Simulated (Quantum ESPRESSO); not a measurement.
# Collinear magnetic orders of Mn2Ga2S5 with Quantum ESPRESSO

Does Mn2Ga2S5 prefer parallel or opposed moments, or none?

Main program and level: Quantum ESPRESSO 7.5; PBE with U = 4 eV on Mn d (ortho-atomic projectors); plane waves with GBRV 1.5 PBE potentials, no spin-orbit coupling.

## Step 1: Set-up

It takes space group P-3m1 (No. 164, trigonal). The conventional cell has a = 3.728 Å, b = 3.728 Å, c = 15.333 Å, α = 90.00°, β = 90.00°, γ = 120.00°. Nearest to Mn lie 6 S at 2.52 to 2.63 Å. Ga has 4 S at 2.23 to 2.38 Å nearest. S has 6 Mn at 2.63 Å nearest. S has 1 Ga at 2.23 Å and 3 Mn at 2.52 Å nearest. S has 3 Ga at 2.38 Å nearest. Farther neighbours and most contacts between anions are not listed.

The cell comes from Materials Project 2023-11-01, a database of computed structures, and need not be the stable phase.

## Step 2: Run 1 (ferro ++)

The signs are those of the starting moments on the seeded atoms, the atoms that are given a moment.

File pw.in:

```
&CONTROL
  calculation = 'scf'
  prefix = 'pwscf'
  outdir = './tmp'
  pseudo_dir = './pseudo'
  disk_io = 'nowf'
/
&SYSTEM
  ibrav = 0
  celldm(1) = 8
  nat = 9
  ntyp = 3
  ecutwfc = 40
  ecutrho = 280
  nbnd = 67
  occupations = 'smearing'
  smearing = 'fd'
  degauss = 0.00367493
  nspin = 2
  starting_magnetization(1) = 0.3
  starting_magnetization(2) = 0
  starting_magnetization(3) = 0
/
&ELECTRONS
  conv_thr = 1.8d-08
  electron_maxstep = 150
  mixing_beta = 0.3
/
ATOMIC_SPECIES
Mn     54.9380 mn_pbe_v1.5.uspp.F.UPF
Ga     69.7230 ga_pbe_v1.4.uspp.F.UPF
S      32.0600 s_pbe_v1.4.uspp.F.UPF
CELL_PARAMETERS alat
   0.8806016239197    0.0000000000000    0.0000000000000
  -0.4403008119717    0.7626233769333    0.0000000000000
   0.0000000000000    0.0000000000000    3.6220040480000
ATOMIC_POSITIONS crystal
Mn      0.3333333300    0.6666666700    0.4018990000
Mn      0.6666666700    0.3333333300    0.5981010000
Ga      0.3333333300    0.6666666700    0.8286040000
Ga      0.6666666700    0.3333333300    0.1713960000
S       0.0000000000    0.0000000000    0.5000000000
S       0.3333333300    0.6666666700    0.6831100000
S       0.6666666700    0.3333333300    0.3168900000
S       0.3333333300    0.6666666700    0.1058920000
S       0.6666666700    0.3333333300    0.8941080000
K_POINTS automatic
8 8 2 0 0 0
HUBBARD {ortho-atomic}
U Mn-3d 4.0000
```

The run is started by

```console
> OMP_NUM_THREADS=1 mpirun -n 4 pw.x -nk 4 -in pw.in > pw.out
```

Output:

```text
Program PWSCF v.7.5 starts

     Message from routine setup:
     using ibrav=0 with symmetry is DISCOURAGED, use correct ibrav instead

     K-points division:     npool     =       4
     Subspace diagonalization in iterative solution of the eigenvalue problem:

     G-vector sticks info
     --------------------
     sticks:   dense  smooth     PW     G-vecs:    dense   smooth      PW
     Sum         955     547    163                98717    42543    6969

     Using Slab Decomposition

     bravais-lattice index     =            0
     lattice parameter (alat)  =       8.0000  a.u.
     unit-cell volume          =    1245.3989 (a.u.)^3
     number of atoms/cell      =            9
     number of atomic types    =            3
     number of electrons       =        98.00
     number of Kohn-Sham states=           67
     kinetic-energy cutoff     =      40.0000  Ry
     charge density cutoff     =     280.0000  Ry
     scf convergence threshold =      1.8E-08
     mixing beta               =       0.3000
     number of iterations used =            8  plain     mixing
     Exchange-correlation=  SLA  PW   PBX  PBC
                           (   1   4   3   4   0   0   0)
     Hubbard projectors: ortho-atomic
     Hubbard parameters of DFT+U (Dudarev formulation) in eV:
     U(Mn-3d) =  4.0000

     Internal variables: lda_plus_u =T, lda_plus_u_kind = 0

     Internal variables: orbital_resolved =F, hub_pot_fix =F, apply_U = F

     celldm(1)=   8.000000  celldm(2)=   0.000000  celldm(3)=   0.000000
     celldm(4)=   0.000000  celldm(5)=   0.000000  celldm(6)=   0.000000

     crystal axes: (cart. coord. in units of alat)
               a(1) = (   0.880602   0.000000   0.000000 )
               a(2) = (  -0.440301   0.762623   0.000000 )
               a(3) = (   0.000000   0.000000   3.622004 )

     reciprocal axes: (cart. coord. in units 2 pi/alat)
               b(1) = (  1.135587  0.655632 -0.000000 )
               b(2) = (  0.000000  1.311263  0.000000 )
               b(3) = (  0.000000 -0.000000  0.276090 )

     PseudoPot. # 1 for Mn read from file:
     mn_pbe_v1.5.uspp.F.UPF
     Pseudo is Ultrasoft + core correction, Zval = 15.0
     Generated by new atomic code, or converted to UPF format
     Using radial grid of  859 points,  6 beta functions with:
                l(1) =   0
                l(2) =   0
                l(3) =   1
                l(4) =   1
                l(5) =   2
                l(6) =   2
     Q(r) pseudized with  8 coefficients,  rinner =    0.950   0.950   0.950
                                                       0.950   0.950

     PseudoPot. # 2 for Ga read from file:
     ga_pbe_v1.4.uspp.F.UPF
     Pseudo is Ultrasoft + core correction, Zval = 19.0
     Generated by new atomic code, or converted to UPF format
     Using radial grid of  871 points,  6 beta functions with:
                l(1) =   0
                l(2) =   0
                l(3) =   1
                l(4) =   1
                l(5) =   2
                l(6) =   2
     Q(r) pseudized with  8 coefficients,  rinner =    1.250   1.250   1.250
                                                       1.250   1.250

     PseudoPot. # 3 for S  read from file:
     s_pbe_v1.4.uspp.F.UPF
     Pseudo is Ultrasoft + core correction, Zval =  6.0
     Generated by new atomic code, or converted to UPF format
     Using radial grid of  907 points,  6 beta functions with:
                l(1) =   0
                l(2) =   0
                l(3) =   1
                l(4) =   1
                l(5) =   2
                l(6) =   2
     Q(r) pseudized with  8 coefficients,  rinner =    1.300   1.300   1.300
                                                       1.300   1.300

     atomic species   valence    mass     pseudopotential
     Mn               15.00    54.93800     Mn( 1.00)
     Ga               19.00    69.72300     Ga( 1.00)
     S                 6.00    32.06000     S ( 1.00)

     Starting magnetic structure
     atomic species   magnetization
     Mn              0.300
     Ga              0.000
     S               0.000

     12 Sym. Ops., with inversion, found

   Cartesian axes

     site n.     atom                  positions (alat units)
         1        Mn     tau(   1) = (  -0.0000000   0.5084156   1.4556798  )
         2        Mn     tau(   2) = (   0.4403008   0.2542078   2.1663242  )
         3        Ga     tau(   3) = (  -0.0000000   0.5084156   3.0012070  )
         4        Ga     tau(   4) = (   0.4403008   0.2542078   0.6207970  )
         5        S      tau(   5) = (   0.0000000   0.0000000   1.8110020  )
         6        S      tau(   6) = (  -0.0000000   0.5084156   2.4742272  )
         7        S      tau(   7) = (   0.4403008   0.2542078   1.1477769  )
         8        S      tau(   8) = (  -0.0000000   0.5084156   0.3835413  )
         9        S      tau(   9) = (   0.4403008   0.2542078   3.2384628  )

     number of k points=    20  Fermi-Dirac smearing, width (Ry)=  0.0037
                       cart. coord. in units 2pi/alat
        k(    1) = (   0.0000000   0.0000000   0.0000000), wk =   0.0078125
        k(    2) = (   0.0000000   0.0000000  -0.1380451), wk =   0.0078125
        k(    3) = (   0.0000000   0.1639079   0.0000000), wk =   0.0468750
        k(    4) = (   0.0000000   0.1639079  -0.1380451), wk =   0.0468750
        k(    5) = (   0.0000000   0.3278158   0.0000000), wk =   0.0468750
        [... 15 further k-points ...]

     Dense  grid:    98717 G-vectors     FFT dimensions: (  40,  40, 160)

     Smooth grid:    42543 G-vectors     FFT dimensions: (  30,  30, 120)

     Check: negative core charge=   -0.000018
     Generating pointlists ...
     new r_m :   0.2452 (alat units)  1.9615 (a.u.) for type    1
     new r_m :   0.2174 (alat units)  1.7390 (a.u.) for type    2
     new r_m :   0.2174 (alat units)  1.7390 (a.u.) for type    3

     Initial potential from superposition of free atoms

     starting charge      94.9996, renormalised to      98.0000

     STARTING HUBBARD OCCUPATIONS:

     =================== HUBBARD OCCUPATIONS ===================
     ------------------------ ATOM    1 ------------------------
     Tr[ns(  1)] (up, down, total) =   5.00000  0.00000  5.00000
     Atomic magnetic moment for atom   1 =   5.00000
     [... lines left out ...]
     ------------------------ ATOM    2 ------------------------
     Tr[ns(  2)] (up, down, total) =   5.00000  0.00000  5.00000
     Atomic magnetic moment for atom   2 =   5.00000
     [... lines left out ...]
     Number of occupied Hubbard levels =   10.0000

     Atomic wfc used for Hubbard projectors are orthogonalized

     Starting wfcs are   70 randomized atomic wfcs

     Self-consistent Calculation

     iteration #  1     ecut=    40.00 Ry     beta= 0.30
     Davidson diagonalization with overlap
     ethr =  1.00E-02,  avg # of iterations =  7.0

     =================== HUBBARD OCCUPATIONS ===================
     ------------------------ ATOM    1 ------------------------
     Tr[ns(  1)] (up, down, total) =   1.92464  0.13007  2.05471
     Atomic magnetic moment for atom   1 =   1.79457
     [... lines left out ...]
     ------------------------ ATOM    2 ------------------------
     Tr[ns(  2)] (up, down, total) =   1.92464  0.13007  2.05471
     Atomic magnetic moment for atom   2 =   1.79457
     [... lines left out ...]
     Number of occupied Hubbard levels =    4.1094

     total energy              =   -1345.10186153 Ry
     estimated scf accuracy    <      65.57887709 Ry

     total magnetization       =     3.12 Bohr mag/cell
     absolute magnetization    =     4.32 Bohr mag/cell

     iteration #  2     ecut=    40.00 Ry     beta= 0.30
     Davidson diagonalization with overlap
     ethr =  1.00E-02,  avg # of iterations =  9.2

     total energy              =   -1320.80856141 Ry
     estimated scf accuracy    <    1792.30699390 Ry

     total magnetization       =     1.33 Bohr mag/cell
     absolute magnetization    =     1.37 Bohr mag/cell

     iteration #  3     ecut=    40.00 Ry     beta= 0.30
     Davidson diagonalization with overlap
     ethr =  1.00E-02,  avg # of iterations =  6.5

     total energy              =   -1367.56521666 Ry
     estimated scf accuracy    <     116.97782102 Ry

     total magnetization       =     0.90 Bohr mag/cell
     absolute magnetization    =     1.03 Bohr mag/cell

     [... further iterations left out ...]

     iteration # 12     ecut=    40.00 Ry     beta= 0.30
     Davidson diagonalization with overlap
     ethr =  5.56E-08,  avg # of iterations =  2.2

     total energy              =   -1373.88143250 Ry
     estimated scf accuracy    <       0.00000854 Ry

     total magnetization       =     9.99 Bohr mag/cell
     absolute magnetization    =    10.01 Bohr mag/cell

     iteration # 13     ecut=    40.00 Ry     beta= 0.30
     Davidson diagonalization with overlap
     ethr =  8.72E-09,  avg # of iterations =  3.8

     total energy              =   -1373.88143553 Ry
     estimated scf accuracy    <       0.00000112 Ry

     total magnetization       =     9.99 Bohr mag/cell
     absolute magnetization    =    10.01 Bohr mag/cell

     iteration # 14     ecut=    40.00 Ry     beta= 0.30
     Davidson diagonalization with overlap
     ethr =  1.14E-09,  avg # of iterations =  3.2

     total energy              =   -1373.88143575 Ry
     estimated scf accuracy    <       0.00000037 Ry

     total magnetization       =     9.99 Bohr mag/cell
     absolute magnetization    =    10.01 Bohr mag/cell

     iteration # 15     ecut=    40.00 Ry     beta= 0.30
     Davidson diagonalization with overlap
     ethr =  3.76E-10,  avg # of iterations =  2.4

     Magnetic moment per site  (integrated on atomic sphere of radius R)
     atom   1 (R=0.245)  charge= 13.0304  magn=  4.4110
     atom   2 (R=0.245)  charge= 13.0304  magn=  4.4110
     atom   3 (R=0.217)  charge= 16.5626  magn=  0.0128
     atom   4 (R=0.217)  charge= 16.5626  magn=  0.0128
     atom   5 (R=0.217)  charge=  3.6414  magn=  0.0723
     atom   6 (R=0.217)  charge=  3.6529  magn=  0.0411
     atom   7 (R=0.217)  charge=  3.6529  magn=  0.0411
     atom   8 (R=0.217)  charge=  3.5839  magn=  0.0170
     atom   9 (R=0.217)  charge=  3.5839  magn=  0.0170

     End of self-consistent calculation

     =================== HUBBARD OCCUPATIONS ===================
     ------------------------ ATOM    1 ------------------------
     Tr[ns(  1)] (up, down, total) =   4.96202  0.28832  5.25034
     Atomic magnetic moment for atom   1 =   4.67370
     [... lines left out ...]
     ------------------------ ATOM    2 ------------------------
     Tr[ns(  2)] (up, down, total) =   4.96202  0.28832  5.25034
     Atomic magnetic moment for atom   2 =   4.67370
     [... lines left out ...]
     Number of occupied Hubbard levels =   10.5007

     [... lines left out ...]
     the Fermi energy is     8.0625 ev

!    total energy              =   -1373.88143585 Ry
     estimated scf accuracy    <          6.3E-09 Ry
     smearing contrib. (-TS)   =      -0.00018933 Ry
     internal energy E=F+TS    =   -1373.88124652 Ry

     The total energy is F=E-TS. E is the sum of the following terms:
     one-electron contribution =   -1194.10772489 Ry
     hartree contribution      =     629.00202385 Ry
     xc contribution           =    -192.96994442 Ry
     ewald contribution        =    -615.89351642 Ry
     Hubbard energy            =       0.08791535 Ry

     total magnetization       =     9.99 Bohr mag/cell
     absolute magnetization    =    10.01 Bohr mag/cell

     convergence has been achieved in  15 iterations

=------------------------------------------------------------------------------=
   JOB DONE.
=------------------------------------------------------------------------------=
```

It took 2.1 min on 4 MPI ranks of Arm Neoverse V2, shared host; peak memory 1.1 GiB; 8.3 min of CPU time.

Spin moment in the atom's sphere by atom:

```
atom  spin moment in the atom's sphere (μB)
 Mn1                                   4.41
 Mn2                                   4.41
 Ga3                                   0.01
 Ga4                                   0.01
  S5                                   0.07
  S6                                   0.04
  S7                                   0.04
  S8                                   0.02
  S9                                   0.02
```

Read from the output:

| Property | Result |
| --- | --- |
| smearing term TS | 0.002576 eV |
| magnetization | 9.991 μB |
| absolute magnetization | 10.01 μB |
| final state | ferromagnetic |

Spin density in the ac plane at fractional y = 0.333, with atoms of Mn and Ga and S within 0.2 Å of it.

Ten even steps from '0' (0.0 e/Å³) to '9' (6.3 e/Å³), each cell a mean:
```
00000000000000
00000000000000
00000000000000
00000000000000
00000000000000
00000000000000
00000000000000
00000000000000
00000000121000
00000002698300
00000000121000
00000000000000
00000000000000
00000000000000
00000000000000
00000000000000
00000000000000
00000000000000
00000000000000
00000000000000
00000000000000
00000000000000
00000000000000
00000000000000
```
Columns run along a (3.7 Å), rows up along c (15.3 Å). Atoms in or near the plane, at fractional coordinates: Mn at (0.67, 0.60), Ga at (0.67, 0.17), S at (0.67, 0.32), S at (0.67, 0.89).

Valence density in the ac plane at fractional y = 0.333, with atoms of Mn and Ga and S within 0.2 Å of it. It is the smooth field of the valence electrons, not physical close to the nuclei.

Values in e/Å³, 24 rows by 14 columns, each cell a mean:
```
 0  0  0  0  0  0  0  0  0  0  0  0  0  0
 0  0  0  0  0  0  0  1  1  1  1  1  1  0
 0  0  0  0  0  0  1  1  1  1  1  1  1  1
 0  0  0  0  0  0  0  1  1  1  1  1  1  0
 0  0  0  0  0  0  0  0  0  0  0  0  0  0
 0  0  0  0  0  0  0  0  0  0  0  0  0  0
 0  0  0  0  0  0  0  0  0  0  0  0  0  0
 0  0  0  0  0  0  0  0  0  0  0  0  0  0
 0  0  0  0  0  0  0  1  3  5  4  1  0  0
 0  0  0  0  0  0  1  5 14 16 16  8  1  0
 0  0  0  0  0  0  0  1  3  5  4  2  0  0
 0  0  0  0  0  0  0  0  0  0  0  0  0  0
 0  0  0  0  0  0  0  0  0  0  0  0  0  0
 0  0  0  0  0  0  0  0  0  0  0  0  0  0
 0  0  0  0  0  0  0  0  0  0  0  0  0  0
 0  0  0  0  0  0  1  1  1  1  1  1  1  0
 0  0  0  0  0  0  1  1  1  1  1  1  1  0
 0  0  0  0  0  0  0  1  1  1  1  1  0  0
 0  0  0  0  0  0  0  1  1  2  2  1  0  0
 0  0  0  0  0  0  1  4 20 47 32  7  1  0
 0  0  0  0  0  0  0  2  7 15 10  3  1  0
 0  0  0  0  0  0  0  0  0  0  0  0  0  0
 0  0  0  0  0  0  0  0  0  0  0  0  0  0
 0  0  0  0  0  0  0  0  0  0  0  0  0  0
```
Columns run along a (3.7 Å), rows up along c (15.3 Å). Atoms in or near the plane, at fractional coordinates: Mn at (0.67, 0.60), Ga at (0.67, 0.17), S at (0.67, 0.32), S at (0.67, 0.89).

(Part 1 of 2 ends here.)

[Logs and program files are shortened in this print: banners, set-up blocks, solver, clock and traceback lines can be left out without a mark of their own.]

[Logs are printed without paths, hosts, clocks, repeated set-up lines and the standing remarks that a program may print on its own settings, such as how far it seeks lower states.]

[Hosts, paths, dates, database ids (printed as entryN), source tags and the programs' standing remarks are cut or masked in the printed files.]

[Where a cell is said to come from a database of computed structures, the database is the Materials Project.]
